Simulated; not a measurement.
**In2Se3 (layers cut from the bulk crystal): converging the G0W0 gap**

Aim: see how the G0W0 gap of In2Se3 (layers cut from the bulk crystal) on PBEsol moves with empty bands and screening cutoff, and what each rung costs.

Calculated with an electronic-structure code; G0W0 on PBEsol, plane waves, PAW; PAW set soft_1.

**1. Set-up**

The cell holds 5 atoms: 3 Se and 2 In. Cell: a = 3.901 Å, b = 3.902 Å, c = 36.000 Å, α = 90.0°, β = 90.0°, γ = 120.0°. It derives from In2Se3. Vacuum lies along c.

The structure was relaxed with PBEsol-D3(BJ). The runs that relaxed it are not among those shown. The Coulomb interaction is cut off across the vacuum.

**2. 159 empty bands, screening to 28 eV**

Now the one-shot GW correction: screening in the RPA, then the self-energy of the levels asked for. This step takes PAW set soft_1 files.

input.yaml

```yaml
crystal:
  lattice:
    - [3.9010316537, 0.0005764493, 0.0]
    - [-1.9515920352, 3.3786674895, 0.0]
    - [0.0, 0.0, 36.0]
  atoms:
    - { symbol: Se, position: [0.3357286195, 0.6691266763, 0.4114452661] }
    - { symbol: In, position: [0.6689993375, 0.3357468449, 0.4490245448] }
    - { symbol: Se, position: [0.002670878, 0.002662688, 0.5] }
    - { symbol: In, position: [0.3363424185, 0.6695785311, 0.5509754552] }
    - { symbol: Se, position: [0.6696131365, 0.3361986997, 0.5885547339] }
  periodic: [true, true, false]
kpoints:
  mp_grid: { grid: [6, 6, 1] }
hamiltonian:
  xc: pbesol
  pseudopotentials: { kind: paw, paw: { folder: soft_1 }, xc_functional: pbe }
scf:
  occupations: { method: fixed }
gw:
  n_empty_bands: 159
  ecut_chi: 28
  qp_bands: [v2, c2]
  qp_kpoints: band_edges
  screening: { model: contour_deformation }
```

Started as:

```
> dft run input.yaml --threads 4 --pin off --max-ram 17510MiB --backend cpu --events-out ev --progress --plain --runs-dir out
```

Numbers of over 12 decimals in the logs are rounded to 6 here.

The log of the run:

```text
Engine: dft, aarch64-unknown-linux-gnu
Pseudopotentials: kind: paw
Pseudopotential: Se, paw, valence charge 16, recommended cutoff 420 eV (normal), soft_1/Se.paw
Pseudopotential: In, paw, valence charge 13, recommended cutoff 420 eV (normal), soft_1/In.paw
Functional definition: PBEsol
  exchange = pbesol_x
  correlation = pbesol_c
Crystal: 5 atoms, lattice volume = 474.531 Å³
Basis set: ecut = 420 eV, 9401 PW (Γ)
Bands: 45, of which v1, the nominal top of the filled ones, is band 37 counted from 1 (36 counted from 0)
Symmetry: 2 space group operations
Space group: P-1 (ITA 2), of the structure as read, at distance tolerance 7.8e-5 Å
k-points: 20 of 36
Non-local potential: Se, projectors of the file, l = 0: 2, l = 1: 2, l = 2: 3, l = 3: 1
Non-local potential: In, projectors of the file, l = 0: 2, l = 1: 2, l = 2: 2, l = 3: 1
PAW form: soft (Blöchl's): semilocal exchange-correlation on the pseudo side does not see the compensation charge
PAW frozen core: Se, regenerated for the run's functional, and the local potential with it (the file was generated under x = pbe(κ = 0.804, μ = 0.219515), c = pbe(β = 0.066725))
PAW frozen core: In, regenerated for the run's functional, and the local potential with it (the file was generated under x = pbe(κ = 0.804, μ = 0.219515), c = pbe(β = 0.066725))
PAW one-centre angular grid: Se, 590 points (default); XC on 64 Gauss nodes
PAW one-centre angular grid: In, 590 points (default); XC on 64 Gauss nodes
Initial density: superposition of atomic densities (neutral atoms: chi_scale 0, normalization atom)
Initial wavefunctions: pseudopotential atomic-orbital guess
Functional: x = pbesol(κ = 0.804, μ = 0.123457), c = pbesol(β = 0.046)
iter 1 solved again at ethr=3.10e-3 eV; its pass at ethr=3.10e-3 eV (dr2=2.29e0 eV) is discarded
SCF iter   1: F=—  HF=-27326.608188 eV  |F-HF|=—  |Δ(HF+E_count)|=         —  Δρ=1.64e-2  dr2=2.30e0  ethr=3.10e-3  ⟨swp⟩=1.1  Hψ=4508  notcnv=0  defer=112
preconditioner: auto → Resta (q_TF=auto, 2.002 Å⁻¹)  ε∞=1.7  [insulator: Δε(μ)=0.913 eV  Ē_g=13.718 eV  n_scr=76 (ndim 8)  ℏωp=11.3 eV  f_vac=0.722  ε∞_Penn≈1.7  vacuum switching on, ρ_ref=1.4e-2 e/Å³]
SCF iter   2: F=—  HF=-27325.982547 eV  |F-HF|=—  |Δ(HF+E_count)|=   6.26e-1  Δρ=7.79e-3  dr2=6.13e-1  ethr=3.10e-3  ⟨swp⟩=3.8  Hψ=1573  notcnv=0  defer=120
SCF iter   3: F=—  HF=-27325.940324 eV  |F-HF|=—  |Δ(HF+E_count)|=   4.22e-2  Δρ=4.91e-3  dr2=3.46e-1  ethr=8.28e-4  ⟨swp⟩=4.0  Hψ=1522  notcnv=0  defer=120
SCF iter   4: F=—  HF=-27325.888737 eV  |F-HF|=—  |Δ(HF+E_count)|=   5.16e-2  Δρ=2.01e-3  dr2=1.30e-2  ethr=4.67e-4  ⟨swp⟩=3.3  Hψ=1147  notcnv=0  defer=120
SCF iter   5: F=—  HF=-27325.889227 eV  |F-HF|=—  |Δ(HF+E_count)|=   4.90e-4  Δρ=3.98e-4  dr2=6.20e-4  ethr=1.75e-5  ⟨swp⟩=3.4  Hψ=1813  notcnv=0  defer=120
SCF iter   6: F=—  HF=-27325.889245 eV  |F-HF|=—  |Δ(HF+E_count)|=   1.79e-5  Δρ=9.79e-5  dr2=4.03e-5  ethr=8.38e-7  ⟨swp⟩=3.2  Hψ=1895  notcnv=0  defer=120
SCF iter   7: F=—  HF=-27325.889246 eV  |F-HF|=—  |Δ(HF+E_count)|=   1.41e-6  Δρ=3.53e-5  dr2=3.44e-6  ethr=5.45e-8  ⟨swp⟩=2.8  Hψ=1844  notcnv=0  defer=120
SCF iter   8: F=—  HF=-27325.889250 eV  |F-HF|=—  |Δ(HF+E_count)|=   3.60e-6  Δρ=6.10e-6  dr2=1.69e-7  ethr=4.65e-9  ⟨swp⟩=3.0  Hψ=1368  notcnv=0  defer=120
SCF iter   9: F=-27325.889250 eV  HF=-27325.889250 eV  |F-HF|=4.39e-9  |Δ(HF+E_count)|=   8.15e-8  Δρ=1.44e-6  dr2=7.79e-9  ethr=1.35e-10  ⟨swp⟩=22.2  Hψ=5836  notcnv=0
SCF 1 converged in 9 iterations: F = -27325.889250 eV  dr2 = 7.79e-9
  greatest PAW one-centre occupation: 1.000 electrons in one spin orbital (limit 2), on the Se atom at site 4 (counted from 0), in its partial waves of l = 2
NSCF: frozen V_eff on 20 k-points
G₀W₀ screening: q 1/20
[... further progress lines ...]
NSCF: frozen V_eff on 1 k-points
SCF converged after 9 iterations
Free energy (F): -27325.889250 eV
Harris-Foulkes:  -27325.889250 eV  (|F-HF|=4.39e-9)
Internal energy: -27325.889250 eV  (E = F + TS)
E sigma→0 (E₀):  -27325.889250 eV
Fermi energy:    -6.131419 eV
--- Per-component energies (eV) ---
  E_band       = -2243.455350
  E_kinetic    = 772.280801
  E_local      = -244118.558042  (includes V_loc(G=0)·N_el)
  E_nonlocal   = -399.599928
  E_hartree    = 121539.410151
  E_xc         = -536.133509
  E_vxc        = -449.254257  (∫ρ·V_xc dr)
  E_paw        = -14538.329709  (= ΣΔE_a)
  E_vpaw       = -1127.131869  (= ΣTr[D̂ρ^β])
  E_aug_tail   = -0.000827  (compensation charges beyond the density's cutoff)
  E_ewald      = 109951.544651
  E_core_change = 3.497162  (= ΣΔE_core)
  E_smearing   = -0.000000  (= −TS)
  E_closure    = -0.000000  (closes the sum)
  Σ components = -27325.889250   (vs F -27325.889250, Δ=0.00e0)
--- Band table (eV; the first three rows and the last of 20) ---
  k-point 0: bands = [... 33 lower, -6.2442, -6.2427, -6.1480, -6.1459, -4.5460, -3.1543, -2.9137, -0.9584 (-0.9584°), ... 4 higher]
  k-point 1: bands = [... 33 lower, -7.1821, -6.7285, -6.5624, -6.1314, -3.5502, -3.2559, -1.7885, -0.8953 (-0.8953°), ... 4 higher]
  k-point 2: bands = [... 33 lower, -7.6378, -7.1251, -6.5690, -6.2877, -5.0879, -2.9874, -2.1169, -0.5445, ... 4 higher]
  k-point 19: bands = [... 33 lower, -8.0957, -7.3697, -6.5054, -6.3819, -5.7537, -3.2904, -2.2591, -0.8009, ... 4 higher]
[...]
`?` marks the rows in doubt; gw_qp.tsv's column doubts and the gw_qp event give each row's grounds
    ik  band        ε_KS         Σx   Σc(E_QP)       V_xc       Z   E_QP_lin       E_QP  E_QP is
     0    36     -6.1480   -18.2123     2.1953   -16.0849  0.6865    -6.0806    -6.0800  root
     0    37     -6.1459   -18.2127     2.1946   -16.0863  0.6865    -6.0784    -6.0778  root
     0    38     -4.5460   -11.0515    -2.2438   -14.3306  0.7122    -3.7448    -3.5107  root ?
     0    39     -3.1543   -10.0097    -3.0988   -14.2967  0.7147    -2.1551    -1.9661  root ?
     1    36     -6.5624   -17.7342     2.3317   -15.4467  0.6734    -6.5188    -6.5181  root
     1    37     -6.1314   -18.0151     2.1608   -15.9423  0.6885    -6.0443    -6.0434  root
     1    38     -3.5502   -11.2069    -2.7220   -15.0762  0.6990    -2.6019    -2.4029  root ?
     1    39     -3.2559   -10.3954    -2.9911   -14.5558  0.7040    -2.2833    -2.0866  root ?
     2    36     -6.5690   -17.3453     2.3588   -14.9800  0.6745    -6.5755    -6.5755  root
     2    37     -6.2877   -17.9495     2.1926   -15.8220  0.6861    -6.2231    -6.2226  root
     2    38     -5.0879   -10.2894    -2.3189   -13.6465  0.7100    -4.2849    -4.0497  root ?
     2    39     -2.9874   -10.2801    -3.2162   -14.7078  0.6964    -1.9648    -1.7759  root ?
     3    36     -6.5058   -17.5203     2.3405   -15.1754  0.6756    -6.5101    -6.5101  root
     3    37     -6.3816   -17.9489     2.2146   -15.7854  0.6832    -6.3309    -6.3305  root
     3    38     -5.7533   -10.6572    -2.2560   -13.5361  0.7081    -5.0308    -5.1304  root ?
     3    39     -3.2900    -9.7030    -3.1726   -14.0319  0.7001    -2.3268    -2.1337  root ?
     4    36     -6.5638   -17.7341     2.3320   -15.4462  0.6737    -6.5204    -6.5198  root
     4    37     -6.1325   -18.0136     2.1613   -15.9403  0.6885    -6.0455    -6.0446  root
     4    38     -3.5476   -11.2035    -2.7233   -15.0743  0.6989    -2.5993    -2.4000  root ?
     4    39     -3.2584   -10.3994    -2.9898   -14.5586  0.7041    -2.2854    -2.0889  root ?
     5    36     -6.9503   -17.2044     2.3816   -14.8153  0.6800    -6.9573    -6.9578  root
     5    37     -6.3780   -17.4717     2.2848   -15.2184  0.6810    -6.3466    -6.3464  root
     5    38     -3.7102   -11.2995    -2.6626   -15.1030  0.6970    -2.7708    -2.5692  root ?
     5    39     -3.0912   -10.9336    -3.0790   -15.2334  0.7115    -2.0331    -1.8703  root ?
     6    36     -7.1387   -16.8805     2.4093   -14.4525  0.6596    -7.1570    -7.1575  root
     6    37     -6.4879   -17.6113     2.2941   -15.3340  0.6790    -6.4711    -6.4710  root
     6    38     -4.5797   -11.1234    -2.2621   -14.4517  0.7041    -3.7357    -3.5135  root ?
     6    39     -3.0900   -10.6496    -3.0858   -14.9271  0.6945    -2.0857    -1.8983  root ?
     7    36     -7.1381   -16.8804     2.4095   -14.4525  0.6590    -7.1561    -7.1566  root
     7    37     -6.4883   -17.6110     2.2944   -15.3334  0.6790    -6.4715    -6.4714  root
     7    38     -4.5792   -11.1214    -2.2630   -14.4507  0.7041    -3.7351    -3.5129  root ?
     7    39     -3.0898   -10.6517    -3.0856   -14.9291  0.6944    -2.0854    -1.8980  root ?
     8    36     -6.9500   -17.2039     2.3817   -14.8146  0.6800    -6.9571    -6.9575  root
     8    37     -6.3780   -17.4713     2.2851   -15.2178  0.6810    -6.3467    -6.3465  root
     8    38     -3.7076   -11.2979    -2.6640   -15.1030  0.6970    -2.7681    -2.5665  root ?
     8    39     -3.0927   -10.9353    -3.0786   -15.2345  0.7111    -2.0350    -1.8720  root ?
     9    36     -6.5627   -17.7342     2.3317   -15.4466  0.6734    -6.5192    -6.5185  root
     9    37     -6.1317   -18.0147     2.1610   -15.9418  0.6885    -6.0446    -6.0437  root
     9    38     -3.5495   -11.2060    -2.7224   -15.0757  0.6990    -2.6012    -2.4022  root ?
     9    39     -3.2566   -10.3964    -2.9908   -14.5566  0.7041    -2.2837    -2.0872  root ?
    10    36     -6.5683   -17.3458     2.3582   -14.9812  0.6745    -6.5747    -6.5747  root
    10    37     -6.2890   -17.9484     2.1932   -15.8202  0.6861    -6.2246    -6.2240  root
    10    38     -5.0888   -10.2889    -2.3186   -13.6456  0.7100    -4.2859    -4.0507  root ?
    10    39     -2.9881   -10.2801    -3.2159   -14.7074  0.6964    -1.9656    -1.7767  root ?
    11    36     -7.1384   -16.8798     2.4092   -14.4519  0.6596    -7.1566    -7.1571  root
    11    37     -6.4873   -17.6125     2.2939   -15.3355  0.6790    -6.4704    -6.4704  root
    11    38     -4.5822   -11.1225    -2.2613   -14.4498  0.7041    -3.7384    -3.5162  root ?
    11    39     -3.0895   -10.6497    -3.0859   -14.9274  0.6945    -2.0850    -1.8977  root ?
[...]
16    36     -6.5046   -17.5216     2.3397   -15.1776  0.6756    -6.5088    -6.5088  root
    16    37     -6.3830   -17.9480     2.2152   -15.7837  0.6831    -6.3325    -6.3321  root
    16    38     -5.7550   -10.6573    -2.2548   -13.5348  0.7080    -5.0328    -5.1323  root ?
    16    39     -3.2915    -9.7019    -3.1723   -14.0304  0.7001    -2.3284    -2.1353  root ?
    17    36     -7.1386   -16.8799     2.4092   -14.4520  0.6597    -7.1568    -7.1573  root
    17    37     -6.4872   -17.6126     2.2938   -15.3357  0.6790    -6.4703    -6.4702  root
    17    38     -4.5824   -11.1232    -2.2609   -14.4501  0.7041    -3.7386    -3.5164  root ?
    17    39     -3.0896   -10.6489    -3.0860   -14.9266  0.6945    -2.0851    -1.8978  root ?
    18    36     -7.1389   -16.8804     2.4093   -14.4524  0.6597    -7.1571    -7.1576  root
    18    37     -6.4876   -17.6117     2.2940   -15.3347  0.6790    -6.4707    -6.4707  root
    18    38     -4.5806   -11.1239    -2.2615   -14.4515  0.7041    -3.7366    -3.5144  root ?
    18    39     -3.0899   -10.6488    -3.0859   -14.9264  0.6945    -2.0856    -1.8982  root ?
    19    36     -6.5054   -17.5206     2.3403   -15.1760  0.6756    -6.5098    -6.5097  root
    19    37     -6.3819   -17.9487     2.2147   -15.7850  0.6832    -6.3313    -6.3309  root
    19    38     -5.7537   -10.6572    -2.2557   -13.5358  0.7081    -5.0314    -5.1309  root ?
    19    39     -3.2904    -9.7027    -3.1725   -14.0315  0.7001    -2.3272    -2.1341  root ?
```

Wall time 4.9 min (4 threads of Arm Neoverse V1, shared host); peak memory 1.8 GiB.

This step gave:

| Property | Result |
| --- | --- |
| bands summed | 196 |
| plane waves in the screening matrix | 169 |
| q-points in the mesh | 36 |
| G0W0 gap on the mesh | 0.9111 eV |
| k of the valence top | 0, 0.1667, 0 |
| k of the conduction bottom | -0.5, 0, 0 |
| starting gap on the mesh | 0.3765 eV |
| Z at the valence top | 0.6885 |
| Z at the conduction bottom | 0.7080 |
| least direct G0W0 gap on the computed points | 1.200 eV |

The gap on the mesh goes from 0.38 eV to 0.91 eV, a correction of +0.53 eV. The program marks an edge row as in doubt. Between the two edge states, bare exchange in place of the xc potential would open the gap by 4.95 eV, and correlation takes back 4.42 eV.

**3. 380 empty bands, screening to 50 eV**

Another rung: the empty bands reach about as high as the screening cutoff, so the two stay in balance.

Edit input.yaml of step 2 so:

```diff
@@ -19,5 +19,6 @@
   occupations: { method: fixed }
+  convergence: { dr2_threshold: 1.0e-10 }
 gw:
-  n_empty_bands: 159
-  ecut_chi: 28
+  n_empty_bands: 380
+  ecut_chi: 50.0
   qp_bands: [v2, c2]
```

The log of the run:

```text
[...]
Crystal: 5 atoms, lattice volume = 474.531 Å³
Basis set: ecut = 420 eV, 9401 PW (Γ)
Bands: 45, of which v1, the nominal top of the filled ones, is band 37 counted from 1 (36 counted from 0)
[... 1 set-up line as in the run before ...]
[...]
k-points: 20 of 36
[...]
SCF iter  12: F=-27325.889250 eV  HF=-27325.889250 eV  |F-HF|=2.07e-10  |Δ(HF+E_count)|=  4.73e-11  Δρ=4.73e-8  dr2=1.32e-11  ethr=1.00e-12  ⟨swp⟩=23.1  Hψ=6046  notcnv=0
SCF 1 converged in 12 iterations: F = -27325.889250 eV  dr2 = 1.32e-11
[...]
NSCF: frozen V_eff on 20 k-points
G₀W₀ screening: q 1/20
[... further progress lines ...]
[...]
SCF converged after 12 iterations
Free energy (F): -27325.889250 eV
[...]
Internal energy: -27325.889250 eV  (E = F + TS)
E sigma→0 (E₀):  -27325.889250 eV
Fermi energy:    -6.131331 eV
[...]
--- Band table (eV; the first three rows and the last of 20) ---
  k-point 0: bands = [... 33 lower, -6.2441, -6.2426, -6.1479, -6.1458, -4.5459, -3.1542, -2.9136, -0.9583 (-0.9583°), ... 4 higher]
  k-point 1: bands = [... 33 lower, -7.1820, -6.7284, -6.5623, -6.1313, -3.5501, -3.2558, -1.7884, -0.8952 (-0.8952°), ... 4 higher]
  k-point 2: bands = [... 33 lower, -7.6377, -7.1250, -6.5689, -6.2876, -5.0878, -2.9873, -2.1168, -0.5444, ... 4 higher]
  k-point 19: bands = [... 33 lower, -8.0956, -7.3696, -6.5053, -6.3818, -5.7536, -3.2903, -2.2590, -0.8008, ... 4 higher]
  ° read free of the cell's end (the report's vacuum.weakly_bound_levels)
[...]
1    36     -6.5623   -17.7343     2.1092   -15.4468  0.6690    -6.7450    -6.7405  root
     1    37     -6.1313   -18.0151     1.9342   -15.9423  0.6833    -6.2723    -6.2699  root
     1    38     -3.5501   -11.2069    -3.3182   -15.0762  0.6952    -2.9025    -2.9990  root ?
     1    39     -3.2558   -10.3953    -3.2152   -14.5558  0.7012    -2.5855    -2.3105  root ?
     2    36     -6.5689   -17.3453     2.1622   -14.9800  0.6693    -6.7787    -6.7721  root
     2    37     -6.2876   -17.9495     1.9746   -15.8220  0.6811    -6.4436    -6.4404  root
     2    38     -5.0878   -10.2894    -2.8952   -13.6465  0.7066    -4.5751    -4.6259  root
     2    39     -2.9873   -10.2801    -3.4617   -14.7078  0.6935    -2.2809    -2.0214  root ?
     3    36     -6.5057   -17.5203     2.1436   -15.1754  0.6695    -6.7119    -6.7070  root
[...]
3    39     -3.2899    -9.7030    -3.3913   -14.0319  0.6974    -2.6280    -2.3523  root ?
[...]
4    38     -3.5475   -11.2035    -3.3197   -15.0744  0.6952    -2.8999    -2.9964  root ?
     4    39     -3.2583   -10.3994    -3.2139   -14.5586  0.7013    -2.5878    -2.3129  root ?
[...]
17    39     -3.0895   -10.6489    -3.3306   -14.9266  0.6911    -2.4080    -2.1423  root ?
[...]
18    37     -6.4875   -17.6118     2.0907   -15.3347  0.6739    -6.6786    -6.6739  root
    18    38     -4.5805   -11.1238    -2.8419   -14.4515  0.6996    -4.0349    -4.0947  root ?
    18    39     -3.0898   -10.6488    -3.3305   -14.9264  0.6911    -2.4085    -2.1428  root ?
    19    36     -6.5053   -17.5206     2.1434   -15.1760  0.6695    -6.7116    -6.7066  root
    19    37     -6.3818   -17.9487     2.0027   -15.7850  0.6779    -6.5464    -6.5428  root
    19    38     -5.7536   -10.6572    -2.4648   -13.5358  0.7043    -5.3067    -5.3398  root
    19    39     -3.2903    -9.7027    -3.3912   -14.0315  0.6974    -2.6284    -2.3527  root ?
```

It took 15 min on 4 threads; peak memory 3.7 GiB; 59 min of CPU time.

Numbers from this step:

```
bands summed                                 : 417
plane waves in the screening matrix          : 365
q-points in the mesh                         : 36
G0W0 gap on the mesh                         : 0.9287 eV
k of the valence top                         : 0, 0.1667, 0
k of the conduction bottom                   : -0.5, 0, 0
starting gap on the mesh                     : 0.3765 eV
Z at the valence top                         : 0.6833
Z at the conduction bottom                   : 0.7043
least direct G0W0 gap on the computed points : 1.203 eV
```

Against the run with 6×6×1 mesh, 159 empty bands, screening to 28 eV, PAW set soft_1 files, the gap moves by +0.018 eV.

**4. Convergence and cost**

Times are wall times on 4 threads of Arm Neoverse V1, shared host, good to a factor of about two.

```
 mesh           files            frequency  bands summed  cutoff (eV)  start (eV)  G0W0 (eV)     time  host memory (GiB)
6×6×1  PAW set soft_1  contour deformation           196           28       0.376      0.911  4.9 min                1.8
6×6×1  PAW set soft_1  contour deformation           417           50       0.376      0.929   15 min                3.7
```

How the two edges are built up, in eV (the quasiparticle level is the starting level plus Σx plus Σc less Vxc):

```
      run               edge  start      Σx     Σc     Vxc     Z     QP
196 bands        valence top  -6.13  -18.02   2.16  -15.94  0.69  -6.04
196 bands  conduction bottom  -5.75  -10.66  -2.25  -13.53  0.71  -5.13
417 bands        valence top  -6.13  -18.02   1.93  -15.94  0.68  -6.27
417 bands  conduction bottom  -5.75  -10.66  -2.46  -13.53  0.70  -5.34
```

**5. Outcome**

```yaml
196_bands_28_ev: 0.911 eV
417_bands_50_ev: 0.929 eV
mesh_and_start: 6×6×1, PBEsol
```

In words: From 196 to 417 bands the gap moves by +0.02 eV while the time grows 3.1-fold. Σc changes by −0.23 eV at the valence top and −0.21 eV at the conduction bottom, so the levels themselves move more than the gap between them. The mesh in the plane is coarse for a sheet; gap and any exciton binding can still move on denser ones. The many-body steps are scalar-relativistic: spin-orbit coupling is not in them.

[Paths, hosts, dates, memory and timing lines, banners, echoed tables and standing remarks are left out of the program output.]

[Logs are printed without paths, hosts, clocks, repeated set-up lines and the standing remarks that a program may print on its own settings, such as how far it seeks lower states.]

[Runs of the session that timed out or met a known fault of the program may be left out.]

[Cells called generated may have been cut or substituted from an entry of the Crystallography Open Database or the Materials Project.]

[Hosts, paths, dates, database ids (printed as entryN), source tags and the programs' standing remarks are cut or masked in the printed files.]
